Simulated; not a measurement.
# V_Si (Si site 2) (−1) in a 256-atom cell of SiC (P6_3mc)

Aim: the structure, spin and electronic states of V_Si (Si site 2) in SiC (P6_3mc) with charge −1. The model is a cell of 256 host atoms with 1 Si taken out.

Calculated with an electronic-structure code; plane-wave PAW DFT, PBE; relaxation and single points of a defect supercell at fixed charge in a uniform background.

### 1. Starting point

The cell holds 255 atoms: 127 Si and 128 C. Its edges and angles: a = 12.377 Å, b = 12.377 Å, c = 20.258 Å, α = 90.0°, β = 90.0°, γ = 120.0°. It derives from SiC (space group P6_3mc). Nearest the centre at fractional (0.333, 0.417, 0.625): C108 at 1.90 Å, C92 at 1.90 Å, C172 at 1.90 Å, C94 at 1.90 Å, Si105 at 3.09 Å, Si26 at 3.09 Å, Si169 at 3.09 Å, Si10 at 3.09 Å. The cell carries charge −1.

The host's dielectric constants go in as inputs: (7.02, 7.02, 7.32) for the electrons alone, (10.34, 10.34, 11.03) with the ions, computed on the host (DFPT, PBE).

The cell's shortest repeat is 12.4 Å.

The run is spin-polarised, with the moment locked to 3 μB.

### 2. Geometry, PBE

Each atom starts 0.05 Å or so off its site in a random direction: a symmetric start keeps its symmetry, and would miss off-centre moves and Jahn–Teller distortions. Forces are taken at the zone centre alone. The cell holds 1 electron more than the neutral one, with a uniform background that keeps it neutral on the whole. The moment is locked at 3 μB to get this spin state; other moments, where tried, are runs of their own.

The input, qm1_M3.relax_smeared/input.yaml:

```yaml
crystal:
  lattice:
    - [3.09413765, 3.0e-08, 0.0]
    - [-1.54706885, 2.67960179, 0.0]
    - [0.0, 0.0, 10.12919871]
  atoms:
    - { symbol: Si, position: [0.0, 0.0, 0.49984858] }
    - { symbol: Si, position: [0.33333333, 0.66666667, 0.24990381] }
    - { symbol: Si, position: [0.66666667, 0.33333333, 0.74990381] }
    - { symbol: Si, position: [0.0, 0.0, 0.99984858] }
    - { symbol: C, position: [0.0, 0.0, 0.18730338] }
    - { symbol: C, position: [0.0, 0.0, 0.68730338] }
    - { symbol: C, position: [0.33333333, 0.66666667, 0.43794423] }
    - { symbol: C, position: [0.66666667, 0.33333333, 0.93794423] }
  supercell: [4, 4, 2]
  defects: [{ vacancy: 89 }]
total_charge: -1
basis:
  ecutwfc: 420
  xc_grid: 2
hamiltonian:
  xc: pbe
kpoints:
  mp_grid: { grid: [1, 1, 1] }
magnetization:
  spin_polarized: true
  initial_magnetization: 3
  spin_locking: { lock_magnetization: hard }
scf:
  occupations: { method: fermi_dirac, width: 0.01 }
  max_iter: 80
output:
  forces: true
  charged_corrections:
    epsilon: [7.02, 7.02, 7.32]
    static_epsilon: [10.34, 10.34, 11.03]
relax:
  f_tol: 0.01
  max_steps: 80
  random_displacement: { amplitude: 0.05, seed: 9946 }
checkpoint:
  write: "../qm1_M3.relax_smeared.run"
  compress: false
  write_wavefunctions: true
  write_every: 100000
```

Started as:

```sh
> dft run input.yaml --threads 12 --pin off --max-ram 56524MiB --backend cuda --events-out ev --progress --plain --runs-dir out
```

Numbers of over 12 decimals in the logs are rounded to 6 here.

Log:

```text
[... repeated set-up lines and file paths are left out, and long positions are rounded to six places ...]
Engine: dft, aarch64-unknown-linux-gnu
Pseudopotentials: kind: paw
Pseudopotential: Si, paw, valence charge 4, recommended cutoff 420 eV (normal), Si.paw
Pseudopotential: C, paw, valence charge 4, recommended cutoff 420 eV (normal), C.paw
Functional definition: PBE
  parameter kappa = 0.804
  parameter beta = 0.066725
  exchange = pbe_x(kappa = kappa, mu = beta*pi^2/3)
  correlation = pbe_c(beta = beta)
[...]
Crystal: 255 atoms, lattice volume = 2687.416 Å³
Basis set: ecut = 420 eV, 52633 PW (Γ), exchange–correlation on 180×180×288 points (8 copies of the dense FFT grid, shifted against one another)
Bands: 767, of which v1, the nominal top of the filled ones, is band 511 counted from 1 (510 counted from 0)
Symmetry: 1 space group operations
k-points: 1
Non-local potential: Si, projectors of the file, l = 0: 2, l = 1: 2, l = 2: 2
Non-local potential: C, projectors of the file, l = 0: 2, l = 1: 2, l = 2: 1
PAW form: soft (Blöchl's): semilocal exchange-correlation on the pseudo side does not see the compensation charge
PAW one-centre angular grid: Si, 110 points (default); XC on 64 Gauss nodes
PAW one-centre angular grid: C, 110 points (default); XC on 64 Gauss nodes
Initial density: superposition of atomic densities (chi_scale 0.1, normalization cell)
Starting moments: Σ|m| = 3 μB on 255 of 255 sites
Initial wavefunctions: pseudopotential atomic-orbital guess
[...]
Functional: x = pbe(κ = 0.804, μ = 0.219515), c = pbe(β = 0.066725)
SCF iter   1: F=—  HF=-113112.032424 eV  |F-HF|=—  |Δ(HF+E_count)|=         —  Δρ=7.54e-2 (↑7.54e-2 ↓7.51e-2)  dr2=7.47e2  dr2_m=8.89e-1  M=3.000 μB ∫|m|=3.071 μB  β_m=0.30  ethr=3.10e-3  ⟨swp⟩=5.0  Hψ=6380  notcnv=0  defer=438
preconditioner: auto → Resta (q_TF=auto, 2.322 Å⁻¹)  ε∞=4.3  [insulator: Δε(μ)=1.289 eV  Ē_g=12.683 eV  σ=0.010 eV  W_gap=1.00  n_scr=572 (ndim 8)  ℏωp=22.9 eV  f_vac=0.000  D(μ)=0.00/eV (n_scr^D=0)  ε∞_Penn≈4.3]
spin=Collinear: Resta preconditioning applied to the charge; magnetization (m = ρ↑ − ρ↓) channel mixes plain (no charge-response kernel on spin).
SCF iter   2: F=—  HF=-112951.834799 eV  |F-HF|=—  |Δ(HF+E_count)|=    1.60e2  Δρ=4.18e-2 (↑4.18e-2 ↓4.17e-2)  dr2=2.25e2  dr2_m=4.12e-1  M=3.000 μB ∫|m|=3.057 μB  β_m=0.48  ethr=3.10e-3  ⟨swp⟩=2.5  Hψ=2799  notcnv=0  defer=498
[...]
SCF iter   9: F=-112887.628219 eV  HF=-112887.628218 eV  |F-HF|=3.49e-7  |Δ(HF+E_count)|=   1.06e-5  Δρ=4.01e-6 (↑3.95e-6 ↓4.01e-6)  dr2=1.88e-6  dr2_m=3.06e-8  M=3.000 μB ∫|m|=3.236 μB  ethr=2.45e-10  ⟨swp⟩=4.0  Hψ=3973  notcnv=0
SCF 1 converged in 9 iterations: F = -112887.628219 eV  dr2 = 1.88e-6
  greatest PAW one-centre occupation: 0.677 electrons in one spin orbital (limit 2), on the C atom at site 107 (counted from 0), in its partial waves of l = 0
relax step   1: F+E_penalty+E_count = -112887.62821880 eV  Δ(F+E_penalty+E_count) = +0.000e0 eV  max|allowed force component| = 1.974e0 eV/Å  Δτ_max = 0.0000 Å  (9 SCF iters, dr2 threshold 2.50e-6 eV, accepted)
[... the SCF cycles and remarks between the steps are left out from here to the last step ...]
relax step   2: F+E_penalty+E_count = -112893.60859804 eV  Δ(F+E_penalty+E_count) = -5.980e0 eV  max|allowed force component| = 1.240e0 eV/Å  Δτ_max = 0.1370 Å  (6 SCF iters, dr2 threshold 1.00e-4 eV, accepted)
relax step   3: F+E_penalty+E_count = -112895.61537977 eV  Δ(F+E_penalty+E_count) = -2.007e0 eV  max|allowed force component| = 8.425e-2 eV/Å  Δτ_max = 0.0521 Å  (6 SCF iters, dr2 threshold 9.61e-5 eV, accepted)
relax step   4: F+E_penalty+E_count = -112895.61813953 eV  Δ(F+E_penalty+E_count) = -2.760e-3 eV  max|allowed force component| = 9.473e-3 eV/Å  Δτ_max = 0.0067 Å  (5 SCF iters, dr2 threshold 4.44e-7 eV, accepted)
[...]
SCF 5 converged in 3 iterations: F = -112895.618140 eV  dr2 = 1.19e-8
relax step   5: F+E_penalty+E_count = -112895.61813963 eV  Δ(F+E_penalty+E_count) = -9.661e-8 eV  max|allowed force component| = 9.476e-3 eV/Å  Δτ_max = 0.0000 Å  (3 SCF iters, accepted)
[...]
SCF converged after 3 iterations
[...]
- { symbol: C, position: [0.833520, 0.167011, 0.219023] }
    - { symbol: C, position: [0.916940, 0.083758, 0.469091] }
    - { symbol: Si, position: [0.750193, 0.000361, 0.749827] }
    - { symbol: Si, position: [0.833708, 0.167104, 0.624930] }
    - { symbol: Si, position: [0.916980, 0.083729, 0.874810] }
    - { symbol: Si, position: [0.750208, 0.000337, 0.999815] }
    - { symbol: C, position: [0.750095, 0.000474, 0.593809] }
    - { symbol: C, position: [0.750199, 0.000354, 0.843787] }
    - { symbol: C, position: [0.833502, 0.166996, 0.719151] }
    - { symbol: C, position: [0.916873, 0.083669, 0.969066] }
    - { symbol: Si, position: [0.750197, 0.250341, 0.249995] }
    - { symbol: Si, position: [0.833494, 0.416960, 0.124911] }
    - { symbol: Si, position: [0.916958, 0.333726, 0.375087] }
    - { symbol: Si, position: [0.750280, 0.250476, 0.500064] }
    - { symbol: C, position: [0.750171, 0.250318, 0.093672] }
    - { symbol: C, position: [0.750195, 0.250334, 0.343717] }
    - { symbol: C, position: [0.833486, 0.416934, 0.218936] }
    - { symbol: C, position: [0.916941, 0.333673, 0.469088] }
    - { symbol: Si, position: [0.750198, 0.250330, 0.749828] }
    - { symbol: Si, position: [0.833439, 0.416823, 0.624940] }
    - { symbol: Si, position: [0.916984, 0.333752, 0.874811] }
    - { symbol: Si, position: [0.750215, 0.250389, 0.999815] }
    - { symbol: C, position: [0.750078, 0.250100, 0.593807] }
    - { symbol: C, position: [0.750204, 0.250349, 0.843789] }
    - { symbol: C, position: [0.833473, 0.416896, 0.719171] }
    - { symbol: C, position: [0.916881, 0.333720, 0.969069] }
    - { symbol: Si, position: [0.750196, 0.500278, 0.249891] }
    - { symbol: Si, position: [0.833518, 0.667013, 0.124926] }
    - { symbol: Si, position: [0.916865, 0.583666, 0.375013] }
    - { symbol: Si, position: [0.750038, 0.500518, 0.500068] }
    - { symbol: C, position: [0.750196, 0.500322, 0.093717] }
    - { symbol: C, position: [0.750280, 0.500245, 0.343475] }
    - { symbol: C, position: [0.833526, 0.667024, 0.218983] }
    - { symbol: C, position: [0.916856, 0.583639, 0.468974] }
    - { symbol: Si, position: [0.750034, 0.500212, 0.749722] }
    - { symbol: Si, position: [0.833189, 0.666838, 0.624771] }
    - { symbol: Si, position: [0.916859, 0.583660, 0.874817] }
    - { symbol: Si, position: [0.750251, 0.500387, 0.999876] }
    - { symbol: C, position: [0.750848, 0.500080, 0.593803] }
    - { symbol: C, position: [0.750369, 0.500433, 0.843772] }
    - { symbol: C, position: [0.833521, 0.667004, 0.719065] }
    - { symbol: C, position: [0.916869, 0.583700, 0.969081] }
    - { symbol: Si, position: [0.750197, 0.750435, 0.249892] }
    - { symbol: Si, position: [0.833494, 0.917049, 0.124913] }
    - { symbol: Si, position: [0.916864, 0.833711, 0.375017] }
    - { symbol: Si, position: [0.750040, 0.750007, 0.500073] }
    - { symbol: C, position: [0.750199, 0.750388, 0.093714] }
    - { symbol: C, position: [0.750279, 0.750537, 0.343476] }
    - { symbol: C, position: [0.833485, 0.917068, 0.218935] }
    - { symbol: C, position: [0.916865, 0.833713, 0.468977] }
    - { symbol: Si, position: [0.750039, 0.750322, 0.749724] }
    - { symbol: Si, position: [0.833452, 0.917107, 0.624941] }
    - { symbol: Si, position: [0.916859, 0.833684, 0.874821] }
    - { symbol: Si, position: [0.750245, 0.750369, 0.999874] }
    - { symbol: C, position: [0.750864, 0.751265, 0.593808] }
    - { symbol: C, position: [0.750365, 0.750426, 0.843774] }
    - { symbol: C, position: [0.833479, 0.917078, 0.719171] }
    - { symbol: C, position: [0.916869, 0.833661, 0.969079] }
```

The job ended after 12 s (1 × NVIDIA GB200 with 12 threads of Arm Neoverse V2, shared host; peak memory 3.6 GiB).

Step by step:

```csv
step,energy less that of the first step (eV),largest force component (eV/Å)
1,0.0000,1.9744
2,-5.9804,1.2401
3,-7.9872,0.0842
4,-7.9899,0.0095
5,-7.9899,0.0095
```

The atoms that moved most (Å, from the sites as typed, ahead of the random displacement, the mean shift of all atoms taken out):

```csv
atom,dx,dy,dz,length
C94,0.000,0.000,0.184,0.184
C172,0.141,0.081,-0.052,0.171
C92,0.000,-0.163,-0.052,0.171
C108,-0.141,0.081,-0.052,0.170
Si104,0.000,0.000,-0.019,0.019
Si89,0.000,0.000,-0.019,0.019
Si168,0.000,0.000,-0.019,0.019
Si26,0.016,-0.004,0.003,0.016
```

The largest force component ends at 0.0095 eV/Å, within the tolerance of 0.01 eV/Å. The energy fell by 7.99 eV, counted from the randomly displaced start.

The atoms nearest to the centre after the run:

```csv
atom,distance (Å)
C92,2.062
C108,2.067
C172,2.068
C94,2.089
Si10,3.076
Si74,3.076
Si26,3.078
Si153,3.079
Si89,3.081
Si105,3.082
Si169,3.082
Si84,3.083
Si104,3.084
Si168,3.085
Si99,3.086
Si163,3.087
```

### 3. Single point on the relaxed structure

The relaxed structure is kept and the sampling changed to a 2×2×2 shifted mesh. This run also reports how far each state near the gap is spread, and the spin density at the nuclei.

The sampling is now a 2×2×2 shifted mesh.

The input, qm1_M3.point/input.yaml:

```yaml
crystal:
  checkpoint: "../qm1_M3.relax_smeared.run"
  host: checkpoint
total_charge: -1
basis:
  ecutwfc: 420
  xc_grid: 2
hamiltonian:
  xc: pbe
kpoints:
  mp_grid: { grid: [2, 2, 2], shift: [0.5, 0.5, 0.5] }
magnetization:
  spin_polarized: true
  initial_magnetization: 3
  spin_locking: { lock_magnetization: hard }
scf:
  occupations: { method: fermi_dirac, width: 0.01 }
  max_iter: 80
output:
  forces: true
  eigenvalues: true
  charged_corrections:
    epsilon: [7.02, 7.02, 7.32]
    static_epsilon: [10.34, 10.34, 11.03]
    defect_position: [0.333333, 0.416667, 0.624952]
  eigenstates: { localisation: true }
  populations: true
  efg: {}
  band_densities: [{ bands: [v1, v1] }, { bands: [c1, c1] }]
  write_density: true
  write_potential: true
  volumetric_format: npy
  elf: true
checkpoint:
  read: "../qm1_M3.relax_smeared.run"
  write: "../qm1_M3.point.run"
  compress: false
  write_wavefunctions: false
  write_every: 100000
```

Log:

```text
crystal.checkpoint: the structure is that of <dir>, a `relax` run, at its step 5: its result, under pbe at a charge of -1 e; 255 atoms read, 0 with a starting moment; crystal.structure_sha256 for this [...]
[...]
Crystal: 255 atoms, lattice volume = 2687.416 Å³
Basis set: ecut = 420 eV, 52633 PW (Γ), exchange–correlation on 180×180×288 points (8 copies of the dense FFT grid, shifted against one another)
Bands: 767, of which v1, the nominal top of the filled ones, is band 511 counted from 1 (510 counted from 0)
[...]
SCF iter   2: F=—  HF=-112903.441936 eV  |F-HF|=—  |Δ(HF+E_count)|=   3.27e-2  Δρ=7.85e-4 (↑7.57e-4 ↓7.85e-4)  dr2=5.81e-2  dr2_m=5.06e-4  M=3.000 μB ∫|m|=3.217 μB  β_m=0.52  ethr=1.49e-5  ⟨swp⟩=1.5   [...]
[...]
SCF iter   6: F=—  HF=-112903.436239 eV  |F-HF|=—  |Δ(HF+E_count)|=   5.15e-4  Δρ=4.91e-6 (↑4.91e-6 ↓4.63e-6)  dr2=1.94e-6  dr2_m=2.18e-8  M=3.000 μB ∫|m|=3.210 μB  β_m=0.91  ethr=1.91e-9  ⟨swp⟩=2.5   [...]
SCF iter   7: F=—  HF=-112903.436241 eV  |F-HF|=—  |Δ(HF+E_count)|=   1.54e-6  Δρ=1.33e-6 (↑1.33e-6 ↓1.33e-6)  dr2=2.56e-7  dr2_m=1.10e-9  M=3.000 μB ∫|m|=3.210 μB  β_m=0.81  ethr=1.90e-10  ⟨swp⟩=2.5  [...]
[...]
SCF 1 converged in 8 iterations: F = -112903.436241 eV  dr2 = 9.16e-9
[...]
SCF converged after 8 iterations
[...]
spilling = 0.009788 (of n_electrons = 1021.000000)
--- Band densities, each state counted as filled ---
[...]
```

The job ended after 49 s (1 × NVIDIA GB200 with 12 threads; peak memory 9.9 GiB; 8 min of CPU time).

Under PBE at a 2×2×2 shifted mesh the largest force component on this structure is 0.17 eV/Å, so it isn't at rest in these settings.

States next to the filling edge at the first k-point, on the run's own zero (eigenstates.tsv). The participation number counts the atoms that a state is spread over, of 255; bands count from 0.

```csv
spin,band,energy (eV),occupation,participation,largest share on,share
down,503,8.904,1.00,157.2,C88,0.02
down,504,8.913,1.00,168.1,C47,0.01
down,505,8.939,1.00,177.0,C88,0.01
down,506,9.037,1.00,184.4,C15,0.01
down,507,9.071,1.00,151.4,C88,0.01
down,508,9.422,1.00,14.4,C94,0.14
down,509,10.531,0.00,7.9,C92,0.24
down,510,10.719,0.00,5.7,C94,0.39
down,511,10.805,0.00,7.0,C108,0.32
down,512,12.031,0.00,201.4,Si50,0.01
down,513,12.045,0.00,187.0,Si34,0.01
up,506,8.935,1.00,181.5,C88,0.01
up,507,9.011,1.00,172.4,C204,0.01
up,508,9.051,1.00,154.6,C88,0.02
up,509,9.491,1.00,9.1,C92,0.22
up,510,9.697,1.00,6.7,C94,0.35
up,511,9.801,1.00,8.1,C108,0.29
up,512,12.027,0.00,206.1,Si50,0.01
up,513,12.038,0.00,186.3,Si34,0.01
up,514,12.170,0.00,135.6,Si50,0.01
up,515,12.182,0.00,222.9,Si241,0.01
up,516,12.190,0.00,147.3,Si240,0.01
```

Under PBE at the first k-point of a 2×2×2 shifted mesh, the highest filled state is spin up, spread over 8 of 255 atoms, and the lowest empty one, 0.73 eV above it, is spin down, spread over 8 of 255 atoms.

The largest moments in the atoms' spheres: C94 0.32, C92 0.32, C172 0.32, C108 0.32, C236 0.03, C77 0.03 μB.

Contact couplings A = (2/3) μ0 ge μB gN μN ρs / (2S h), for each element's most abundant magnetic isotope:

```csv
atom,isotope,distance from the centre (Å),contact spin density (e/Å³),A (MHz)
C92,13C,2.06,0.644,35.7
C172,13C,2.07,0.643,35.7
C108,13C,2.07,0.640,35.6
C94,13C,2.09,0.631,35.0
Si104,29Si,3.08,-0.161,7.1
Si89,29Si,3.08,-0.161,7.1
Si168,29Si,3.08,-0.161,7.1
Si84,29Si,3.08,-0.149,6.6
Si163,29Si,3.09,-0.149,6.6
Si99,29Si,3.09,-0.148,6.5
```

From the caveats of place-levels on the PBE run of this state at a 2×2×2 shifted mesh, each cut to its opening words:

- charge −1 (3 μB): it parts from the run at its places by a charge that spreads by about 2.1 Å along one vector (1.9 Å or more is wide), by its potential at epsilon [7.02, 7.02, [...]

### 4. Results

```
charge                                                                 : −1
total moment                                                           : 3.00 μB, locked in the input
energy gained in the first finished relaxation of this state as set up : 7.99 eV, from the randomly displaced start
largest displacement from the ideal sites                              : 0.18 Å
atoms nearest to the centre                                            : C 2.06, C 2.07, C 2.07, C 2.09, Si 3.08, Si 3.08, Si 3.08, Si 3.08, Si 3.08, Si 3.08, Si 3.08, Si 3.08, Si 3.08, Si 3.08 Å
highest filled state at the first k-point                              : spin up, spread over 8 of 255 atoms
lowest empty state at the first k-point                                : 0.73 eV above it, spin down, spread over 8 of 255 atoms
```

In words: At charge −1 the cell relaxes by 7.99 eV from its start (a figure that depends in part on that start) in its first finished relaxation; after the last one (PBE) atoms stand up to 0.18 Å from the ideal sites; at the first k-point the highest filled state is spread over 8 of 255 atoms and the lowest empty one lies 0.73 eV above it. place-levels (PBE) holds charge −1 at 3 μB. The energy fell by 7.990 eV from the randomly displaced start; against the sites as typed, C94 ends farthest off, by 0.18 Å, once the mean shift is taken out. Against a neutral run at the same places, place-levels reads the difference in charge as wide (2.14 Å where it is widest against the cell, wide from 1.86 Å); the carrier so read can be that of either run. What this leaves open: PBE makes the gap too small and tends to spread out bound carriers; force components of up to 0.17 eV/Å remain in a run at the final settings.

[Logs are printed without paths, hosts, clocks, repeated set-up lines and the standing remarks that a program may print on its own settings, such as how far it seeks lower states.]

[Hosts, paths, dates, database ids (printed as entryN), source tags and the programs' standing remarks are cut or masked in the printed files.]

[A defect's name tells the site on which it was built; relaxed atoms can leave that site.]

[For some hosts the program warned that the k-mesh of the response run may be too coarse for force constants and the static dielectric constant; such warnings are not shown here.]
